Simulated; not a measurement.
## What goes wrong in a band-gap calculation: KI (Fm-3m)

Aim: a reference run on KI (Fm-3m), then inputs with one mistake each.

Calculated with an electronic-structure code; DFT, PBE, plane waves, PAW.

In doubt: too few empty bands were carried (step 3), so the values of those runs are not to be relied on.

### 1. The structure

Symmetry: Fm-3m, No. 225, cubic system. Conventional cell: a = 7.066 Å, b = 7.066 Å, c = 7.066 Å, α = 90.00°, β = 90.00°, γ = 90.00°. K has 6 I at 3.53 Å nearest. I has 6 K at 3.53 Å nearest. Farther neighbours and most contacts between anions are not listed.

The cell and positions come from the Crystallography Open Database and are kept as given unless a step says otherwise. Spin-orbit coupling is left out unless a step names it. The default PAW set here is soft_2. Its files were made with PBE.

### 2. The sound run: PBE bands

The cheap functional maps the bands first; the places of the edges decide which points the dearer methods must see.

File input.yaml:

```yaml
crystal:
  lattice:
    - [0.0, 3.532775, 3.532775]
    - [3.532775, 0.0, 3.532775]
    - [3.532775, 3.532775, 0.0]
  atoms:
    - { symbol: K, position: [0.0, 0.0, 0.0] }
    - { symbol: I, position: [0.5, 0.5, 0.5] }
kpoints:
  mp_grid: { grid: [6, 6, 6] }
  band_path:
    path:
      - [[0.0, 0.0, 0.0], [0.5, 0.0, 0.5], [0.625, 0.25, 0.625]]
      - [[0.375, 0.375, 0.75], [0.0, 0.0, 0.0], [0.5, 0.5, 0.5], [0.5, 0.25, 0.75], [0.5, 0.0, 0.5]]
    npoints: 10
hamiltonian:
  xc: pbe
scf:
  occupations: { method: fermi_dirac, width: 0.02 }
  n_extra_bands: 4
output:
  eigenvalues: true
  write_density: true
  write_potential: true
  elf: true
  volumetric_format: npy
```

Launch:

```
> dft run input.yaml --threads 3 --pin off --max-ram 92160MiB --backend cuda --events-out ev --progress --plain --runs-dir out --devices 1 --max-vram 13GiB
```

Numbers of over 12 decimals in the logs are rounded to 6 here.

The log of the run:

```text
scf.n_extra_bands = 4 over 13 filled bands (N_el = 26.0): the run solves 17 bands
GPUs: using 1 of 1 available (devices: 1).
Engine: dft, x86_64-unknown-linux-gnu
Pseudopotentials: kind: paw
Pseudopotential: K, paw, valence charge 9, recommended cutoff 420 eV (normal), K.paw
Pseudopotential: I, paw, valence charge 17, recommended cutoff 420 eV (normal), I.paw
Functional definition: PBE
  parameter kappa = 0.804
  parameter beta = 0.066725
  exchange = pbe_x(kappa = kappa, mu = beta*pi^2/3)
  correlation = pbe_c(beta = beta)
device memory: the entry about to start is reckoned to put 1.0 GiB on a device that reports 53.9 GiB free (of which the cap on the GPU budget leaves the run 13.0 GiB)
GPU FFT provider: cuFFT
GPU libraries: cuBLAS 13.8.2, cuFFT 12.4.0, cuSOLVER 12.3.4
Crystal: 2 atoms, lattice volume = 88.182 Å³
Basis set: ecut = 420 eV, 1759 PW (Γ)
Bands: 17, of which v1, the nominal top of the filled ones, is band 13 counted from 1 (12 counted from 0)
Symmetry: 48 space group operations
Space group: Fm-3m (ITA 225), of the structure as read, at distance tolerance 4.5e-5 Å
k-points: 16 of 216
Non-local potential: K, projectors of the file, l = 0: 3, l = 1: 2, l = 2: 2
Non-local potential: I, projectors of the file, l = 0: 2, l = 1: 2, l = 2: 2, l = 3: 2
PAW form: soft (Blöchl's): semilocal exchange-correlation on the pseudo side does not see the compensation charge
PAW one-centre angular grid: K, 110 points (default); XC on 64 Gauss nodes
PAW one-centre angular grid: I, 590 points (default); XC on 64 Gauss nodes
Initial density: superposition of atomic densities (neutral atoms: chi_scale 0, normalization atom), corrected by the library's trained network
Initial wavefunctions: pseudopotential atomic-orbital guess
GPU buffer pool allocated for 46656 grid points (all kernels)
GPU transforms: local potential and band sums: pruned to the plane-wave sphere, on 36×36×36
Functional: x = pbe(κ = 0.804, μ = 0.219515), c = pbe(β = 0.066725)
SCF iter   1: F=—  HF=-9053.690784 eV  |F-HF|=—  |Δ(HF+E_count)|=         —  Δρ=2.73e-4  dr2=3.91e-5  ethr=1.77e-3  ⟨swp⟩=7.8  Hψ=1685  notcnv=0
preconditioner: auto → none  [insulator: Δε(μ)=3.960 eV  Ē_g=13.748 eV  σ=0.020 eV  W_gap=1.00  n_scr=14 (ndim 8)  ℏωp=14.8 eV  f_vac=0.139  D(μ)=0.00/eV (n_scr^D=0)  ε∞_Penn≈2.2]
SCF iter   2: F=—  HF=-9053.689987 eV  |F-HF|=—  |Δ(HF+E_count)|=   7.97e-4  Δρ=2.95e-4  dr2=1.23e-4  ethr=1.50e-7  ⟨swp⟩=3.6  Hψ=885  notcnv=0
SCF iter   3: F=—  HF=-9053.689941 eV  |F-HF|=—  |Δ(HF+E_count)|=   4.59e-5  Δρ=1.40e-4  dr2=2.26e-5  ethr=1.50e-7  ⟨swp⟩=2.0  Hψ=480  notcnv=0
SCF iter   4: F=—  HF=-9053.689942 eV  |F-HF|=—  |Δ(HF+E_count)|=   1.02e-6  Δρ=3.72e-5  dr2=1.63e-6  ethr=8.68e-8  ⟨swp⟩=2.0  Hψ=480  notcnv=0
iter 5 did not close the SCF: its close was put off for the readings that it lacked (scf_convergence_deferred on its scf_iter line)
SCF iter   5: F=-9053.689942 eV  HF=-9053.689942 eV  |F-HF|=1.23e-8  |Δ(HF+E_count)|=   5.03e-7  Δρ=4.61e-6  dr2=1.58e-8  ethr=6.29e-9  ⟨swp⟩=2.0  Hψ=480  notcnv=0
SCF iter   6: F=-9053.689942 eV  HF=-9053.689942 eV  |F-HF|=1.26e-10  |Δ(HF+E_count)|=   8.89e-8  Δρ=6.54e-7  dr2=2.73e-10  ethr=6.09e-11  ⟨swp⟩=3.2  Hψ=1077  notcnv=0
SCF 1 converged in 6 iterations: F = -9053.689942 eV  dr2 = 2.73e-10
[...]
device memory: the entry about to start is reckoned to put 1.4 GiB on a device that reports 54.0 GiB free (of which the cap on the GPU budget leaves the run 13.0 GiB)
NSCF: frozen V_eff on 62 k-points, pencils in batches of 32, up to order 76
SCF converged after 6 iterations
Free energy (F): -9053.689942 eV
Harris-Foulkes:  -9053.689942 eV  (|F-HF|=1.26e-10)
Internal energy: -9053.689942 eV  (E = F + TS)
E sigma→0 (E₀):  -9053.689942 eV
Fermi energy:    4.261863 eV
--- Per-component energies (eV) ---
  E_band       = -521.547435
  E_kinetic    = 443.092391
  E_local      = -2830.524021  (includes V_loc(G=0)·N_el)
  E_nonlocal   = -77.391619
  E_hartree    = 1342.092039
  E_xc         = -263.476210
  E_vxc        = -293.790781  (∫ρ·V_xc dr)
  E_paw        = -5599.050159  (= ΣΔE_a)
  E_vpaw       = -447.117531  (= ΣTr[D̂ρ^β])
  E_aug_tail   = -0.000007  (compensation charges beyond the density's cutoff)
  E_ewald      = -2068.432357
  E_smearing   = -0.000000  (= −TS)
  E_closure    = 0.000000  (closes the sum)
  Σ components = -9053.689942   (vs F -9053.689942, Δ=0.00e0)
--- Band table (eV; the first three rows and the last of 16) ---
  k-point 0: bands = [... 9 lower, -8.2351, 2.2667, 2.2667, 2.2667, 6.2336, 8.7736, 8.7736, 8.7736]
  k-point 1: bands = [... 9 lower, -8.1626, 1.8495, 2.1763, 2.1763, 6.8564, 8.6929, 9.0642, 9.0642]
  k-point 2: bands = [... 9 lower, -8.0244, 1.2130, 2.0088, 2.0088, 7.6207, 9.2921, 9.7694, 9.7694]
  k-point 15: bands = [... 9 lower, -8.0482, 1.3977, 1.7059, 1.7239, 7.9401, 8.6670, 9.6795, 10.5848]
```

Elapsed: 8.1 s, on 1 × NVIDIA H100 80GB HBM3 (shared by 6 runs) with 3 threads of AMD EPYC 7R13 (Zen 3), shared host; peak memory 0.9 GiB; 2.8 s of CPU time.

This step gave:

```
filled bands         : 13
gap                  : 3.967 eV
valence top at       : Γ
conduction bottom at : Γ
least direct gap     : 3.967 eV
```

The gap is direct, at Γ.

### 3. Faulty input 1

input.yaml, the sections that differ from step 2:

```yaml
kpoints:
  mp_grid: { grid: [6, 6, 6] }
  band_path:
    path:
      - [0.0, 0.0, 0.0]
      - [0.5, 0.0, 0.5]
      - [0.625, 0.25, 0.625]
      - [0.375, 0.375, 0.75]
      - [0.5, 0.5, 0.5]
      - [0.5, 0.25, 0.75]
    npoints: 1
scf:
  occupations: { method: fermi_dirac, width: 2.5 }
  n_extra_bands: 12
output:
  eigenvalues: true
# crystal, hamiltonian: as in step 2
```

The log of the run:

```text
[...]
GPUs: using 1 of 1 available (devices: 1).
[...]
GPU FFT provider: cuFFT
GPU libraries: cuBLAS 13.8.2, cuFFT 12.4.0, cuSOLVER 12.3.4
Crystal: 2 atoms, lattice volume = 88.182 Å³
Basis set: ecut = 420 eV, 1759 PW (Γ)
Bands: 25, of which v1, the nominal top of the filled ones, is band 13 counted from 1 (12 counted from 0)
[... 1 set-up line left out ...]
[...]
k-points: 16 of 216
[...]
GPU buffer pool allocated for 46656 grid points (all kernels)
[...]
SCF iter   1: F=—  HF=-9062.677153 eV  |F-HF|=—  |Δ(HF+E_count)|=         —  Δρ=2.92e-2  dr2=2.57e0  ethr=1.77e-3  ⟨swp⟩=7.9  Hψ=2142  notcnv=0
[...]
SCF iter   9: F=-9061.921347 eV  HF=-9061.921347 eV  |F-HF|=1.20e-8  |Δ(HF+E_count)|=   4.33e-8  Δρ=2.72e-6  dr2=5.80e-9  ethr=3.85e-10  ⟨swp⟩=3.4  Hψ=1491  notcnv=0
WARN: the bands leave out some 2.121e-2 electrons a cell, over the threshold 1e-3 (by scf.eigensolver.empty_state_threshold): the first level above them, at 15.5858 eV, would hold 1.652e-2 of 2 at k-index 12, k = (0.0000, -0.5000, -0.5000) — raise scf.n_extra_bands (try 69 bands in all)
SCF 1 converged in 9 iterations: F = -9061.921347 eV  dr2 = 5.80e-9
[...]
NSCF: frozen V_eff on 6 k-points
SCF converged after 9 iterations
Free energy (F): -9061.921347 eV
[...]
Internal energy: -9041.241618 eV  (E = F + TS)
E sigma→0 (E₀):  -9051.581483 eV
Entropy (-TS):   -20.679728 eV (-10339.864 meV/atom)
Fermi energy:    3.615595 eV
[...]
--- Band table (eV; the first three rows and the last of 16) ---
  k-point 0: bands = [... 9 lower, -8.6552, 0.9309, 0.9309, 0.9309, 5.7578, 8.5975, 8.5975, 8.5975, ... 8 higher]
  k-point 1: bands = [... 9 lower, -8.6111, 0.6134, 0.8609, 0.8609, 6.3208, 8.3911, 8.8902, 8.8902, ... 8 higher]
  k-point 2: bands = [... 9 lower, -8.5254, 0.0953, 0.7281, 0.7281, 7.1254, 8.7513, 9.5608, 9.5608, ... 8 higher]
  k-point 15: bands = [... 9 lower, -8.6129, 0.2596, 0.5029, 0.5049, 7.5495, 8.4008, 9.1408, 10.4405, ... 8 higher]
```

Elapsed: 4.5 s, on 1 × NVIDIA H100 80GB HBM3 (shared by 6 runs) with 3 threads; peak memory 0.89 GiB.

It printed:

| Item | Value |
| --- | --- |
| Fermi energy | 3.616 eV |
| gap | 4.827 eV |
| least direct gap | 4.827 eV |

Question: What is wrong here?

The run ended normally, though the input holds a fault or crude settings.

The fault: smearing of electronvolts. Such a width moves electrons across the gap and changes the density. The gap by band count reads 4.83 eV against 3.97 eV.

### 4. Faulty input 2

input.yaml, the sections that differ from step 3:

```yaml
kpoints:
  mp_grid: { grid: [3, 3, 3] }
scf:
  occupations: { method: fermi_dirac, width: 0.02 }
  n_extra_bands: 4
# crystal, hamiltonian, output: as in step 3
```

The log of the run:

```text
[...]
GPUs: using 1 of 1 available (devices: 1).
[...]
concurrent solve slots: 2 of 3 are kept, ahead of what memory takes: no pass of the eigensolver takes more rounds on 2
[...]
GPU FFT provider: cuFFT
GPU libraries: cuBLAS 13.8.2, cuFFT 12.4.0, cuSOLVER 12.3.4
Crystal: 2 atoms, lattice volume = 88.182 Å³
Basis set: ecut = 420 eV, 1759 PW (Γ)
Bands: 17, of which v1, the nominal top of the filled ones, is band 13 counted from 1 (12 counted from 0)
[... 1 set-up line left out ...]
[...]
k-points: 4 of 27
[...]
GPU buffer pool allocated for 46656 grid points (all kernels)
[...]
SCF iter   1: F=—  HF=-9053.681155 eV  |F-HF|=—  |Δ(HF+E_count)|=         —  Δρ=3.21e-4  dr2=1.17e-4  ethr=1.77e-3  ⟨swp⟩=7.2  Hψ=403  notcnv=0
[...]
SCF iter   8: F=-9053.680381 eV  HF=-9053.680381 eV  |F-HF|=1.11e-8  |Δ(HF+E_count)|=   1.17e-7  Δρ=2.32e-6  dr2=5.41e-9  ethr=3.85e-10  ⟨swp⟩=4.0  Hψ=199  notcnv=0
SCF 1 converged in 8 iterations: F = -9053.680381 eV  dr2 = 5.41e-9
[...]
SCF converged after 8 iterations
Free energy (F): -9053.680381 eV
[...]
Internal energy: -9053.680381 eV  (E = F + TS)
E sigma→0 (E₀):  -9053.680381 eV
Fermi energy:    4.268369 eV
[...]
--- Band table (eV) ---
  k-point 0: bands = [... 9 lower, -8.2239, 2.2755, 2.2755, 2.2755, 6.2393, 8.7763, 8.7763, 8.7763]
  k-point 1: bands = [... 9 lower, -8.0139, 1.2205, 2.0171, 2.0171, 7.6266, 9.2980, 9.7720, 9.7720]
  k-point 2: bands = [... 9 lower, -8.0717, 1.3324, 1.9852, 1.9852, 7.4828, 7.9762, 10.1062, 10.3225]
  k-point 3: bands = [... 9 lower, -8.0033, 1.3612, 1.5230, 1.8968, 8.2623, 9.2780, 9.4594, 10.4786]
```

Wall time 2.9 s (1 × NVIDIA H100 80GB HBM3 (shared by 6 runs) with 3 threads); peak memory 0.88 GiB.

It printed:

* Fermi energy: 4.268 eV
* gap: 3.964 eV
* least direct gap: 3.964 eV

Q: What is wrong here?

The run ended normally, though the input holds a fault or crude settings.

The fault: gap read off a coarse mesh, no band path. The gap is then the least over a few points, which may miss the edges; the density is rough too. The gap by band count reads 3.96 eV against 3.97 eV.

### 5. Faulty input 3

Changes to input.yaml since step 4:

```diff
@@ -9,3 +9,3 @@
 kpoints:
-  mp_grid: { grid: [3, 3, 3] }
+  mp_grid: { grid: [1, 1, 1] }
 hamiltonian:
```

The log of the run:

```text
[...]
GPUs: using 1 of 1 available (devices: 1).
[...]
GPU FFT provider: cuFFT
GPU libraries: cuBLAS 13.8.2, cuFFT 12.4.0, cuSOLVER 12.3.4
Crystal: 2 atoms, lattice volume = 88.182 Å³
Basis set: ecut = 420 eV, 1759 PW (Γ)
Bands: 17, of which v1, the nominal top of the filled ones, is band 13 counted from 1 (12 counted from 0)
[... 1 set-up line left out ...]
[...]
k-points: 1
[...]
GPU buffer pool allocated for 46656 grid points (all kernels)
[...]
SCF iter   1: F=—  HF=-9050.431207 eV  |F-HF|=—  |Δ(HF+E_count)|=         —  Δρ=1.67e-2  dr2=7.32e-1  ethr=1.77e-3  ⟨swp⟩=6.0  Hψ=90  notcnv=0
[...]
SCF iter   7: F=-9050.189320 eV  HF=-9050.189320 eV  |F-HF|=1.33e-10  |Δ(HF+E_count)|=   2.24e-8  Δρ=1.30e-6  dr2=1.06e-9  ethr=5.41e-11  ⟨swp⟩=1.0  Hψ=46  notcnv=0
SCF 1 converged in 7 iterations: F = -9050.189320 eV  dr2 = 1.06e-9
[...]
SCF converged after 7 iterations
Free energy (F): -9050.189320 eV
[...]
Internal energy: -9050.189320 eV  (E = F + TS)
E sigma→0 (E₀):  -9050.189320 eV
Fermi energy:    4.874935 eV
[...]
--- Band table (eV) ---
  k-point 0: bands = [... 9 lower, -7.0241, 3.2245, 3.2245, 3.2245, 6.5034, 8.8713, 8.8713, 8.8713]
```

Elapsed: 6 s, on 1 × NVIDIA H100 80GB HBM3 (shared by 6 runs) with 3 threads; peak memory 0.81 GiB.

It printed:

```
Fermi energy     : 4.875 eV
gap              : 3.279 eV
least direct gap : 3.279 eV
```

Question: What is wrong here?

The run ended normally, though the input holds a fault or crude settings.

The fault: gap read at the zone centre alone. One k point gives a poor density, and only the levels at Γ. The gap by band count reads 3.28 eV against 3.97 eV.

### 6. Results

```yaml
sound_run: gap 3.97 eV
smearing_of_electronvolts: converged, gap 4.83 eV
gap_read_off_a_coarse_mesh_no_band_path: converged, gap 3.96 eV
gap_read_at_the_zone_centre_alone: converged, gap 3.28 eV
```

**Reading.** 3 of the 3 faulty inputs ran to the end and printed a gap: a normal exit is no proof of a sound input, and warnings, forces and pressure in the log are worth a look. One did no harm to the gap here: gap read off a coarse mesh, no band path.

[Paths, hosts, dates, memory and timing lines, banners, echoed tables and standing remarks are left out of the program output.]

[Logs are printed without paths, hosts, clocks, repeated set-up lines and the standing remarks that a program may print on its own settings, such as how far it seeks lower states.]

[Runs of the session that timed out or met a known fault of the program may be left out.]

[Cells called generated may have been cut or substituted from an entry of the Crystallography Open Database or the Materials Project.]

[Hosts, paths, dates, database ids (printed as entryN), source tags and the programs' standing remarks are cut or masked in the printed files.]
